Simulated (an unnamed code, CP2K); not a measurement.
**Other levels on fluorite-type ScH2, an end member of the NbH2–ScH2 series (96 atoms)**

The cell holds 96 atoms: 32 Sc and 64 H. Cell: a = 9.566 Å, b = 9.566 Å, c = 9.566 Å, α = 90.0°, β = 90.0°, γ = 90.0°. It derives from NbH2 (fluorite-type), repeated 2×2×2. Fluorite-type NbH2, 2 x 2 x 2 conventional cells, 32 of 32 Nb sites given to Sc at random (x = 1.000), lattice by Vegard's rule (a = 4.783 Å); every coordinate displaced by a Gaussian of 0.02 Å. Then every atom was moved at random, 0.03 Å r.m.s. a Cartesian component (hydrogen 0.6 of that).

Geometry: as built.

The reference, a calculation:

- method: Kohn-Sham DFT, PBE, PAW, plane waves (unnamed code); cutoff 420 eV, Γ point, fermi-dirac smearing of 0.05 eV; PAW set soft_2
- r.m.s. force component: 0.1946 eV/Å
- longest force: 0.9932 eV/Å
- pressure: 0.9166 GPa
- SCF cycles: 7
- time: 6.8 s on 4 threads of Arm Neoverse V2, shared host
- CPU time: 25 s

Q: Estimate the differences from the reference.
- CP2K PBE, DZVP-MOLOPT-SR, 800/30 Ry, diagonalisation (CP2K 2026.2; 4 MPI ranks)
- CP2K PBE, DZVP-MOLOPT-SR, 560/50 Ry, diagonalisation (CP2K 2026.2; 4 MPI ranks)
- CP2K PBE, DZVP-MOLOPT-SR, 800/50 Ry, diagonalisation (CP2K 2026.2; 4 MPI ranks)
- CP2K PBE, SZV-MOLOPT-SR, 800/50 Ry, diagonalisation (CP2K 2026.2; 2 threads)

Differences are against the plane-wave reference, forces as r.m.s. over components; share is that over the reference's r.m.s. force, slope the least-squares factor from reference forces to these. Total energies of different programs have different zeros and aren't compared.

```
                                                          run  Δ force, r.m.s. (meV/Å)  share (%)  slope  Δ pressure (GPa)  cores  CPU time  memory (GiB)
                                                    reference                        -          -      -                 -      4      25 s           1.2
CP2K PBE, DZVP-MOLOPT-SR, 800/30 Ry, diagonalisation (coarse)                     30.1       15.5  1.007             -1.09      4         -             -
CP2K PBE, DZVP-MOLOPT-SR, 560/50 Ry, diagonalisation (coarse)                     30.1       15.5  1.007             -1.09      4         -             -
         CP2K PBE, DZVP-MOLOPT-SR, 800/50 Ry, diagonalisation                     30.1       15.5  1.007             -1.09      4         -             -
 CP2K PBE, SZV-MOLOPT-SR, 800/50 Ry, diagonalisation (coarse)                      131       67.1  0.519             -8.60      2         -             -
```

Rows marked coarse were listed beforehand as settings not expected to be converged; some can still land near the reference.

CPU time is summed over cores on a shared host, where runs went side by side, so it is rough.

The PBE run in local orbitals, coarse settings apart, differs by 15 % (CP2K PBE, DZVP-MOLOPT-SR, 800/50 Ry, diagonalisation); basis, grid and potentials can all enter. Runs with settings chosen to be coarse differ by 15 % (CP2K PBE, DZVP-MOLOPT-SR, 800/30 Ry, diagonalisation) to 67 % (CP2K PBE, SZV-MOLOPT-SR, 800/50 Ry, diagonalisation), their programs' other errors included. In pressure, CP2K PBE, SZV-MOLOPT-SR, 800/50 Ry, diagonalisation misses by -8.6 GPa, at the same functional. The electronic-structure runs sample only Γ, in a cell whose shortest periodic width is 10 Å, which is coarse for a cell with partly filled levels.

[Logs are printed without paths, hosts, clocks, repeated set-up lines and the standing remarks that a program may print on its own settings, such as how far it seeks lower states.]

[Hosts, paths, dates, database ids (printed as entryN), source tags and the programs' standing remarks are cut or masked in the printed files.]
